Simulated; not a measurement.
# Au_Al in AlN (F-43m), charge −1

How does the lattice of AlN (F-43m) respond to Au_Al at charge −1, and which states lie at the filling edge? The model is a cell of 54 host atoms with 1 Al taken out and 1 Au put in.

Main program and level: unnamed code; plane-wave PAW DFT, r2SCAN; relaxation and single points of a defect supercell at fixed charge in a uniform background.

## (1) Set-up

The cell holds 54 atoms: 26 Al, 27 N and 1 Au. Cell: a = 9.269 Å, b = 9.269 Å, c = 9.269 Å, α = 60.0°, β = 60.0°, γ = 60.0°. It derives from AlN (space group F-43m). Nearest the centre at fractional (0.333, 0.667, 0.667): Au35 at 0.00 Å, N34 at 1.89 Å, N30 at 1.89 Å, N18 at 1.89 Å, N36 at 1.89 Å, Al23 at 3.09 Å, Al31 at 3.09 Å, Al5 at 3.09 Å. The cell carries charge −1.

As a file:

```xyz
54
Lattice="0.0000 6.5542 6.5542 6.5542 0.0000 6.5542 6.5542 6.5542 0.0000" Properties=species:S:1:pos:R:3 pbc="T T T"
Al    0.0000    0.0000    0.0000
N     1.0924    1.0924    1.0924
Al    2.1847    2.1847    0.0000
N     3.2771    3.2771    1.0924
Al    4.3695    4.3695    0.0000
N     5.4618    5.4618    1.0924
Al    2.1847    0.0000    2.1847
N     3.2771    1.0924    3.2771
Al    4.3695    2.1847    2.1847
N     5.4618    3.2771    3.2771
Al    6.5542    4.3695    2.1847
N     7.6466    5.4618    3.2771
Al    4.3695    0.0000    4.3695
N     5.4618    1.0924    5.4618
Al    6.5542    2.1847    4.3695
N     7.6466    3.2771    5.4618
Al    8.7389    4.3695    4.3695
N     9.8313    5.4618    5.4618
Al    0.0000    2.1847    2.1847
N     1.0924    3.2771    3.2771
Al    2.1847    4.3695    2.1847
N     3.2771    5.4618    3.2771
Al    4.3695    6.5542    2.1847
N     5.4618    7.6466    3.2771
Al    2.1847    2.1847    4.3695
N     3.2771    3.2771    5.4618
Al    4.3695    4.3695    4.3695
N     5.4618    5.4618    5.4618
Al    6.5542    6.5542    4.3695
N     7.6466    7.6466    5.4618
Al    4.3695    2.1847    6.5542
N     5.4618    3.2771    7.6466
Al    6.5542    4.3695    6.5542
N     7.6466    5.4618    7.6466
Au    8.7389    6.5542    6.5542
N     9.8313    7.6466    7.6466
Al    0.0000    4.3695    4.3695
N     1.0924    5.4618    5.4618
Al    2.1847    6.5542    4.3695
N     3.2771    7.6466    5.4618
Al    4.3695    8.7389    4.3695
N     5.4618    9.8313    5.4618
Al    2.1847    4.3695    6.5542
N     3.2771    5.4618    7.6466
Al    4.3695    6.5542    6.5542
N     5.4618    7.6466    7.6466
Al    6.5542    8.7389    6.5542
N     7.6466    9.8313    7.6466
Al    4.3695    4.3695    8.7389
N     5.4618    5.4618    9.8313
Al    6.5542    6.5542    8.7389
N     7.6466    7.6466    9.8313
Al    8.7389    8.7389    8.7389
N     9.8313    9.8313    9.8313
```

Screening for the image-charge correction: ε∞ = 4.64, ε0 = 8.51, computed on the host (DFPT, PBEsol, on the r2SCAN cell), and a cell off the functional's own equilibrium shifts the ionic part.

The cell's shortest repeat is 9.3 Å.

The total moment is held at 1 μB.

## (2) Relaxation, r2SCAN

Each atom starts 0.05 Å or so off its site in a random direction: a symmetric start keeps its symmetry, and would miss off-centre moves and Jahn–Teller distortions. Forces are taken at one point at (¼, ¼, ¼). The cell holds 1 electron more than the neutral one, with a uniform background that keeps it neutral on the whole. The electron count is odd, so at least one spin is unpaired; this run locks the moment at 1 μB.

qm1_M1.relax/input.yaml reads:

```yaml
crystal:
  lattice:
    - [0.0, 6.55418986, 6.55418986]
    - [6.55418986, 0.0, 6.55418986]
    - [6.55418986, 6.55418986, 0.0]
  atoms:
    - { symbol: Al, position: [0.0, 0.0, 0.0] }
    - { symbol: "N", position: [0.08333333, 0.08333333, 0.08333333] }
    - { symbol: Al, position: [0.0, 0.0, 0.33333333] }
    - { symbol: "N", position: [0.08333333, 0.08333333, 0.41666667] }
    - { symbol: Al, position: [0.0, 0.0, 0.66666667] }
    - { symbol: "N", position: [0.08333333, 0.08333333, 0.75] }
    - { symbol: Al, position: [0.0, 0.33333333, 0.0] }
    - { symbol: "N", position: [0.08333333, 0.41666667, 0.08333333] }
    - { symbol: Al, position: [0.0, 0.33333333, 0.33333333] }
    - { symbol: "N", position: [0.08333333, 0.41666667, 0.41666667] }
    - { symbol: Al, position: [0.0, 0.33333333, 0.66666667] }
    - { symbol: "N", position: [0.08333333, 0.41666667, 0.75] }
    - { symbol: Al, position: [0.0, 0.66666667, 0.0] }
    - { symbol: "N", position: [0.08333333, 0.75, 0.08333333] }
    - { symbol: Al, position: [0.0, 0.66666667, 0.33333333] }
    - { symbol: "N", position: [0.08333333, 0.75, 0.41666667] }
    - { symbol: Al, position: [0.0, 0.66666667, 0.66666667] }
    - { symbol: "N", position: [0.08333333, 0.75, 0.75] }
    - { symbol: Al, position: [0.33333333, 0.0, 0.0] }
    - { symbol: "N", position: [0.41666667, 0.08333333, 0.08333333] }
    - { symbol: Al, position: [0.33333333, 0.0, 0.33333333] }
    - { symbol: "N", position: [0.41666667, 0.08333333, 0.41666667] }
    - { symbol: Al, position: [0.33333333, 0.0, 0.66666667] }
    - { symbol: "N", position: [0.41666667, 0.08333333, 0.75] }
    - { symbol: Al, position: [0.33333333, 0.33333333, 0.0] }
    - { symbol: "N", position: [0.41666667, 0.41666667, 0.08333333] }
    - { symbol: Al, position: [0.33333333, 0.33333333, 0.33333333] }
    - { symbol: "N", position: [0.41666667, 0.41666667, 0.41666667] }
    - { symbol: Al, position: [0.33333333, 0.33333333, 0.66666667] }
    - { symbol: "N", position: [0.41666667, 0.41666667, 0.75] }
    - { symbol: Al, position: [0.33333333, 0.66666667, 0.0] }
    - { symbol: "N", position: [0.41666667, 0.75, 0.08333333] }
    - { symbol: Al, position: [0.33333333, 0.66666667, 0.33333333] }
    - { symbol: "N", position: [0.41666667, 0.75, 0.41666667] }
    - { symbol: Au, position: [0.33333333, 0.66666667, 0.66666667] }
    - { symbol: "N", position: [0.41666667, 0.75, 0.75] }
    - { symbol: Al, position: [0.66666667, 0.0, 0.0] }
    - { symbol: "N", position: [0.75, 0.08333333, 0.08333333] }
    - { symbol: Al, position: [0.66666667, 0.0, 0.33333333] }
    - { symbol: "N", position: [0.75, 0.08333333, 0.41666667] }
    - { symbol: Al, position: [0.66666667, 0.0, 0.66666667] }
    - { symbol: "N", position: [0.75, 0.08333333, 0.75] }
    - { symbol: Al, position: [0.66666667, 0.33333333, 0.0] }
    - { symbol: "N", position: [0.75, 0.41666667, 0.08333333] }
    - { symbol: Al, position: [0.66666667, 0.33333333, 0.33333333] }
    - { symbol: "N", position: [0.75, 0.41666667, 0.41666667] }
    - { symbol: Al, position: [0.66666667, 0.33333333, 0.66666667] }
    - { symbol: "N", position: [0.75, 0.41666667, 0.75] }
    - { symbol: Al, position: [0.66666667, 0.66666667, 0.0] }
    - { symbol: "N", position: [0.75, 0.75, 0.08333333] }
    - { symbol: Al, position: [0.66666667, 0.66666667, 0.33333333] }
    - { symbol: "N", position: [0.75, 0.75, 0.41666667] }
    - { symbol: Al, position: [0.66666667, 0.66666667, 0.66666667] }
    - { symbol: "N", position: [0.75, 0.75, 0.75] }
  host:
    repeats: [3, 3, 3]
    atoms:
      - { symbol: Al, position: [0.0, 0.0, 0.0] }
      - { symbol: "N", position: [0.25, 0.25, 0.25] }
total_charge: -1
basis:
  ecutwfc: 500
  xc_grid: 2
hamiltonian:
  xc: r2scan
  pseudopotentials: { kind: paw, paw: { folder: soft_1 } }
kpoints:
  mp_grid: { grid: [1, 1, 1], shift: [0.25, 0.25, 0.25] }
magnetization:
  spin_polarized: true
  initial_magnetization: 1
  spin_locking: { lock_magnetization: hard }
scf:
  occupations: { method: fixed }
  max_iter: 100
output:
  forces: true
  charged_corrections:
    epsilon: 4.64
    static_epsilon: 8.51
    defect_position: [0.333333, 0.666667, 0.666667]
relax:
  f_tol: 0.02
  max_steps: 80
  random_displacement: { amplitude: 0.05, seed: 4252 }
checkpoint:
  write: "../qm1_M1.relax.run"
  compress: false
  write_wavefunctions: true
  write_every: 100000
```

Run with:

```sh
$ dft run input.yaml --threads 4 --pin off --max-ram 7536MiB --backend cpu --events-out ev --progress --plain --runs-dir out
```

Numbers of over 12 decimals in the logs are rounded to 6 here.

Output:

```text
[... repeated set-up lines and file paths are left out, and long positions are rounded to six places ...]
Warning: This run holds its total moment fixed (magnetization.spin_locking.lock_magnetization: hard) and mixes its density by anderson or broyden (scf.mixing.algorithm, typed or taken by auto). [...]
Engine: dft, aarch64-unknown-linux-gnu
Pseudopotentials: kind: paw
Pseudopotential: Al, paw, valence charge 3, recommended cutoff 500 eV (meta_gga), soft_1/Al.paw
Pseudopotential: N, paw, valence charge 5, recommended cutoff 500 eV (meta_gga), soft_1/N.paw
Pseudopotential: Au, paw, valence charge 19, recommended cutoff 500 eV (meta_gga), soft_1/Au.paw
Functional definition: r2SCAN
  parameter k0 = 0.174
  parameter k1 = 0.065
  parameter a1 = 4.9479
  exchange = r2scan_x(k0 = k0, k1 = k1, a1 = a1)
  correlation = r2scan_c
Crystal: 54 atoms, lattice volume = 563.102 Å³
Basis set: ecut = 500 eV, 14331 PW (Γ), exchange–correlation on 144×144×144 points (8 copies of the dense FFT grid, shifted against one another)
Bands: 171, of which v1, the nominal top of the filled ones, is band 117 counted from 1 (116 counted from 0)
Symmetry: 1 space group operations
k-points: 1
Non-local potential: Al, projectors of the file, l = 0: 2, l = 1: 2, l = 2: 1
Non-local potential: N, projectors of the file, l = 0: 2, l = 1: 2, l = 2: 1
Non-local potential: Au, projectors of the file, l = 0: 3, l = 1: 2, l = 2: 2, l = 3: 1
PAW form: soft (Blöchl's): semilocal exchange-correlation on the pseudo side does not see the compensation charge
PAW frozen core: Al, regenerated for the run's functional (the file was generated under x = pbe(κ = 0.804, μ = 0.219515), c = pbe(β = 0.066725))
PAW frozen core: N, regenerated for the run's functional (the file was generated under x = pbe(κ = 0.804, μ = 0.219515), c = pbe(β = 0.066725))
PAW frozen core: Au, regenerated for the run's functional (the file was generated under x = pbe(κ = 0.804, μ = 0.219515), c = pbe(β = 0.066725))
PAW one-centre angular grid: Al, 302 points (default); XC on 160 Gauss nodes
PAW one-centre angular grid: N, 302 points (default); XC on 160 Gauss nodes
PAW one-centre angular grid: Au, 590 points (default); XC on 160 Gauss nodes
Initial density: superposition of atomic densities (chi_scale 0.1, normalization cell, long waves kept (reshape's long-wave potential 0.03 eV rms))
Starting moments: Σ|m| = 1 μB on 54 of 54 sites
Initial wavefunctions: pseudopotential atomic-orbital guess
Functional: x = r2scan, c = r2scan; τ floored in thin density (d = 2e-4 eV/Å³)
SCF iter   1: F=—  HF=-37694.424811 eV  |F-HF|=—  |Δ(HF+E_count)|=         —  Δρ=6.87e-2 (↑6.56e-2 ↓6.87e-2)  dr2=1.27e2  dr2_τ=3.73e0  dr2_m=1.92e-1  M=1.000 μB ∫|m|=1.009 μB  β_m=1.20  ethr=3.10e-3  ⟨swp⟩=5.0  Hψ=1098  notcnv=0  defer=100
preconditioner: auto → Resta (q_TF=auto, 2.355 Å⁻¹)  ε∞=3.5  [insulator: Δε(μ)=0.057 eV  Ē_g=14.995 eV  n_scr=136 (ndim 8)  ℏωp=23.5 eV  f_vac=0.000  ε∞_Penn≈3.5]
spin=Collinear: Resta preconditioning applied to the charge; magnetization (m = ρ↑ − ρ↓) channel mixes plain (no charge-response kernel on spin).
SCF iter   2: F=—  HF=-37670.683173 eV  |F-HF|=—  |Δ(HF+E_count)|=    2.37e1  Δρ=3.52e-2 (↑3.52e-2 ↓3.46e-2)  dr2=3.35e1  dr2_τ=3.17e-1  dr2_m=9.49e-3  M=1.000 μB ∫|m|=1.110 μB  β_m=1.20  ethr=3.10e-3  ⟨swp⟩=3.0  Hψ=604  notcnv=0  defer=103  κ⁻¹=1.0e0(r=1)
SCF iter   3: F=—  HF=-37666.802705 eV  |F-HF|=—  |Δ(HF+E_count)|=    3.88e0  Δρ=1.80e-2 (↑1.80e-2 ↓1.80e-2)  dr2=4.87e0  dr2_τ=4.88e-2  dr2_m=1.88e-3  M=1.000 μB ∫|m|=1.152 μB  β_m=1.20  ethr=3.10e-3  ⟨swp⟩=2.5  Hψ=590  notcnv=0  defer=101  κ⁻¹=7.2e-2(r=2)
SCF iter   4: F=—  HF=-37667.326585 eV  |F-HF|=—  |Δ(HF+E_count)|=   5.24e-1  Δρ=1.17e-2 (↑1.17e-2 ↓1.17e-2)  dr2=1.56e0  dr2_τ=2.25e-2  dr2_m=7.63e-4  M=1.000 μB ∫|m|=1.162 μB  β_m=1.20  ethr=2.09e-3  ⟨swp⟩=2.0  Hψ=362  notcnv=0  defer=105  κ⁻¹=6.4e-3(r=3)
SCF iter   5: F=—  HF=-37667.510908 eV  |F-HF|=—  |Δ(HF+E_count)|=   1.84e-1  Δρ=2.44e-3 (↑2.19e-3 ↓2.44e-3)  dr2=7.06e-2  dr2_τ=1.13e-3  dr2_m=4.92e-4  M=1.000 μB ∫|m|=1.171 μB  β_m=1.20  ethr=6.71e-4  ⟨swp⟩=2.0  Hψ=254  notcnv=0  defer=102  κ⁻¹=3.8e-4(r=4)
SCF iter   6: F=—  HF=-37667.518529 eV  |F-HF|=—  |Δ(HF+E_count)|=   7.62e-3  Δρ=1.18e-3 (↑1.07e-3 ↓1.18e-3)  dr2=1.49e-2  dr2_τ=2.27e-4  dr2_m=2.16e-4  M=1.000 μB ∫|m|=1.174 μB  β_m=1.20  ethr=3.03e-5  ⟨swp⟩=2.0  Hψ=477  notcnv=0  defer=105  κ⁻¹=1.8e-4(r=5)
SCF iter   7: F=—  HF=-37667.521287 eV  |F-HF|=—  |Δ(HF+E_count)|=   2.76e-3  Δρ=8.57e-4 (↑7.66e-4 ↓8.57e-4)  dr2=7.61e-3  dr2_τ=9.26e-5  dr2_m=3.12e-5  M=1.000 μB ∫|m|=1.176 μB  β_m=1.20  ethr=6.41e-6  ⟨swp⟩=2.0  Hψ=333  notcnv=0  defer=105  κ⁻¹=2.0e-5(r=6)
SCF iter   8: F=—  HF=-37667.522780 eV  |F-HF|=—  |Δ(HF+E_count)|=   1.49e-3  Δρ=2.29e-4 (↑2.29e-4 ↓1.87e-4)  dr2=5.70e-4  dr2_τ=1.10e-5  dr2_m=2.17e-5  M=1.000 μB ∫|m|=1.179 μB  β_m=1.20  ethr=3.27e-6  ⟨swp⟩=2.0  Hψ=579  notcnv=0  defer=105  κ⁻¹=4.5e-6(r=7)
SCF iter   9: F=—  HF=-37667.523059 eV  |F-HF|=—  |Δ(HF+E_count)|=   2.79e-4  Δρ=1.15e-4 (↑1.09e-4 ↓1.15e-4)  dr2=1.64e-4  dr2_τ=2.97e-6  dr2_m=1.42e-5  M=1.000 μB ∫|m|=1.178 μB  β_m=1.20  ethr=2.45e-7  ⟨swp⟩=2.0  Hψ=475  notcnv=0  defer=105  κ⁻¹=2.1e-6(r=8)
[...]
relax step  15: F+E_penalty+E_count = -37673.25129829 eV  Δ(F+E_penalty+E_count) = -1.077e-5 eV  max|allowed force component| = 3.568e-3 eV/Å  Δτ_max = 0.0022 Å  (9 SCF iters, accepted)
NSCF: frozen V_eff on 1 k-points
the band table was solved once a step of the walk had ended and its energy, with any forces and stress, was formed, with the checks that follow a solve (1901 applications of the Hamiltonian). They found nothing against the state; [...]
iter 1 solved again at ethr=2.86e-12 eV; its pass at ethr=3.10e-3 eV (dr2=6.65e-9 eV) is discarded
SCF iter   1: F=—  HF=-37673.251298 eV  |F-HF|=—  |Δ(HF+E_count)|=         —  Δρ=6.58e-7 (↑6.58e-7 ↓6.32e-7)  dr2=6.60e-9  dr2_τ=7.10e-11  dr2_m=1.44e-10  M=1.000 μB ∫|m|=1.245 μB  β_m=1.20  ethr=2.86e-12  ⟨swp⟩=1.0  Hψ=952  notcnv=0
SCF iter   2: F=-37673.251298 eV  HF=-37673.251298 eV  |F-HF|=8.29e-10  |Δ(HF+E_count)|=   1.47e-9  Δρ=4.89e-7 (↑4.54e-7 ↓4.89e-7)  dr2=4.04e-9  dr2_τ=3.16e-11  dr2_m=6.27e-11  M=1.000 μB ∫|m|=1.245 μB  ethr=2.83e-12  ⟨swp⟩=2.0  Hψ=583  notcnv=0
SCF 16 converged in 2 iterations: F = -37673.251298 eV  dr2 = 4.04e-9
NSCF: frozen V_eff on 1 k-points
the band table was solved once a step of the walk had ended and its energy, with any forces and stress, was formed, with the checks that follow a solve (1316 applications of the Hamiltonian). They found nothing against the state; [...]
SCF converged after 2 iterations
Stability not checked: this state was not tested for a lower state beside it, because the mixer in use, unlike msr1, does not test its closes by its own steps (another_mixer; see scf.mixing.algorithm and scf.lower_state_search)
Magnetization: 1.0000 μB (117.0000 up, 116.0000 down)
Absolute magnetization: 1.2481 μB (∫|ρ↑−ρ↓|, with the PAW one-centre terms)
Spin contamination: 0.0111 ħ² per cell (⟨S²⟩ above its minimum at these occupations)
Per-site moments (μB) at R_I (Å): [(3.709246662610228e-5, 0.777742), (4.131462936016768e-6, 0.780206), (-2.4943624663110502e-5, 0.779882), [... 51 left out ...]
Free energy (F): -37673.251298 eV
Harris-Foulkes:  -37673.251298 eV  (|F-HF|=8.29e-10)
Internal energy: -37673.251298 eV  (E = F + TS)
E sigma→0 (E₀):  -37673.251298 eV
Fermi energy:    8.871629 (↑ 8.767217, ↓ 8.871629) eV
--- Per-component energies (eV) ---
  E_band       = -42.005909
  E_kinetic    = 4843.303105
  E_local      = -9223.625166  (includes V_loc(G=0)·N_el)
  E_nonlocal   = 1271.843066
  E_hartree    = 3704.155817
  E_xc         = -2780.572217
  E_vxc        = -3456.080180  (∫ρ·V_xc dr)
  E_paw        = -25618.099568  (= ΣΔE_a)
  E_vpaw       = -1074.908307  (= ΣTr[D̂ρ^β])
  E_aug_tail   = -0.000194  (compensation charges beyond the density's cutoff)
  E_vtau       = 189.149937  (kinetic-family band-sum trace: ∫τ·v_τ [+ j·A + Jᵃ·Aᵃ] dr)
  E_ewald      = -9867.718633
  E_core_change = -2.537508  (= ΣΔE_core)
  E_smearing   = -0.000000  (= −TS)
  E_closure    = 0.000000  (closes the sum)
  E_deformation_potential = -17.517310  (in the stress; not in F)
  Σ components = -37673.251298   (vs F -37673.251298, Δ=0.00e0)
--- Forces (eV/Å), atoms counted from 1 ---
  atom   1  Al     0.00005329     0.00064644     0.00050753
  atom   2  N     -0.00004498    -0.00039226     0.00088491
  [... 2 atoms left out ...]
  atom   5  Al    -0.00132523     0.00050196    -0.00277811
  [... 7 atoms left out ...]
  atom  13  Al    -0.00076975    -0.00275464     0.00115345
  [... 4 atoms left out ...]
  atom  18  N      0.00039113    -0.00109370     0.00039483
  [... 4 atoms left out ...]
  atom  23  Al     0.00159031     0.00154068     0.00019140
  [... 6 atoms left out ...]
  atom  30  N     -0.00372536     0.00007481    -0.00134801
  atom  31  Al     0.00208455     0.00035632     0.00065302
  [... 2 atoms left out ...]
  atom  34  N     -0.00224048    -0.00159976     0.00003129
  atom  35  Au     0.00054530    -0.00164234    -0.00051418
  atom  36  N      0.00207819     0.00086629     0.00179166
  [... 16 atoms left out ...]
  atom  53  Al     0.00206269     0.00022876     0.00081509
  [... 1 atom left out ...]
  max |Σ_I F_I| component: 9.35e-3 eV/Å
--- Charged-cell corrections in eV (Makov–Payne, q = -1.000 e, ε = 8.510) ---
  F (periodic)     = -37673.251298  (uncorrected; the corrections below are reported, never added to it)
  E_corr1          = +0.295917  (monopole, q²α_M/2εL)
  F Makov-Payne    = -37672.955382  (F + E_corr1; no measured alignment; for a localised charge, not one spread in a band: unchecked)
  no potential alignment in this run, which stands beside a crystal: run the host's input off dft write-host-input, and read the two finished runs by dft place-levels (neither reads a slab, a wire or a sheet, whose cell leaves a vacuum)
--- Band table (eV) ---
  k-point 0 ↑: bands = ["-98.5473", "-49.5039", "-49.4584", "-49.0863", [... 163 left out ...] "18.5649", "18.6441", "19.0709", "19.2700"]
  k-point 0 ↓: bands = ["-98.3555", "-49.1947", "-49.1514", "-49.0174", [... 163 left out ...] "18.6038", "18.6593", "19.0810", "19.2729"]
--- Relaxed structure (15 steps of the walk, 14 accepted, 0 SCFs on fresh bases) ---
  F+E_penalty+E_count = -37673.25129829 eV   max|allowed force component| = 3.568e-3 eV/Å
  atoms:
    - { symbol: Al, position: [-7.505566925523445e-5, 1.4796375387311474e-5, -0.000647] }
    - { symbol: N, position: [0.083041, 0.083742, 0.083416] }
    [... 2 atoms left out ...]
    - { symbol: Al, position: [-0.000878, 0.002698, 0.665092] }
    [... 7 atoms left out ...]
    - { symbol: Al, position: [-0.000848, 0.666369, 0.000482] }
    [... 4 atoms left out ...]
    - { symbol: N, position: [0.047504, 0.762652, 0.757762] }
    [... 4 atoms left out ...]
    - { symbol: Al, position: [0.333667, -0.000125, 0.667629] }
    [... 6 atoms left out ...]
    - { symbol: N, position: [0.427412, 0.383182, 0.761473] }
    - { symbol: Al, position: [0.334019, 0.666106, 0.002361] }
    [... 2 atoms left out ...]
    - { symbol: N, position: [0.423793, 0.762721, 0.381472] }
    - { symbol: Au, position: [0.332699, 0.677575, 0.666694] }
    - { symbol: N, position: [0.431791, 0.762607, 0.765724] }
    [... 16 atoms left out ...]
    - { symbol: Al, position: [0.668423, 0.666095, 0.667977] }
    [... 1 atom left out ...]
```

Elapsed: 4.6 min, on 4 threads of Arm Neoverse V2, shared host; peak memory 1.9 GiB; 18 min of CPU time.

The steps of the relaxation:

```tsv
step	energy less that of the first step (eV)	largest force component (eV/Å)
1	0.0000	6.8395
2	-4.6668	2.4416
3	-5.6464	0.5941
4	-5.6557	0.4806
5	-5.6809	0.4467
6	-5.6995	0.3129
7	-5.4890	1.0638
8	-5.7259	0.0480
9	-5.7265	0.0267
10	-5.7272	0.0333
11	-5.7276	0.0352
12	-5.7280	0.0163
13	-5.7280	0.0163
14	-5.7281	0.0056
15	-5.7282	0.0036
```

Relaxation step 7 was tried and not accepted.

The atoms that moved most (Å, from the sites as typed, ahead of the random displacement, the mean shift of all atoms taken out):

```tsv
atom	dx	dy	dz	length
N36	0.182	0.205	0.182	0.329
N34	-0.151	-0.181	0.130	0.270
N18	0.130	-0.181	-0.152	0.270
N30	-0.148	0.148	-0.149	0.257
Au35	0.068	-0.001	0.068	0.096
Al17	-0.022	-0.021	-0.019	0.036
Al33	-0.019	-0.021	-0.022	0.036
Al53	0.001	0.023	0.008	0.024
```

The largest force component ends at 0.0036 eV/Å, within the tolerance of 0.02 eV/Å. The energy fell by 5.73 eV, counted from the randomly displaced start.

Neighbours of Au35 at the end:

```tsv
atom	distance (Å)
N36	2.144
N18	2.161
N34	2.162
N30	2.229
Al23	2.996
Al5	3.054
Al21	3.054
Al31	3.066
Al53	3.066
Al13	3.094
Al51	3.095
```

(Part 1 of 2 ends here.)

[Logs are printed without paths, hosts, clocks, repeated set-up lines and the standing remarks that a program may print on its own settings, such as how far it seeks lower states.]

[Hosts, paths, dates, database ids (printed as entryN), source tags and the programs' standing remarks are cut or masked in the printed files.]

[A defect's name tells the site on which it was built; relaxed atoms can leave that site.]

[For some hosts the program warned that the k-mesh of the response run may be too coarse for force constants and the static dielectric constant; such warnings are not shown here.]
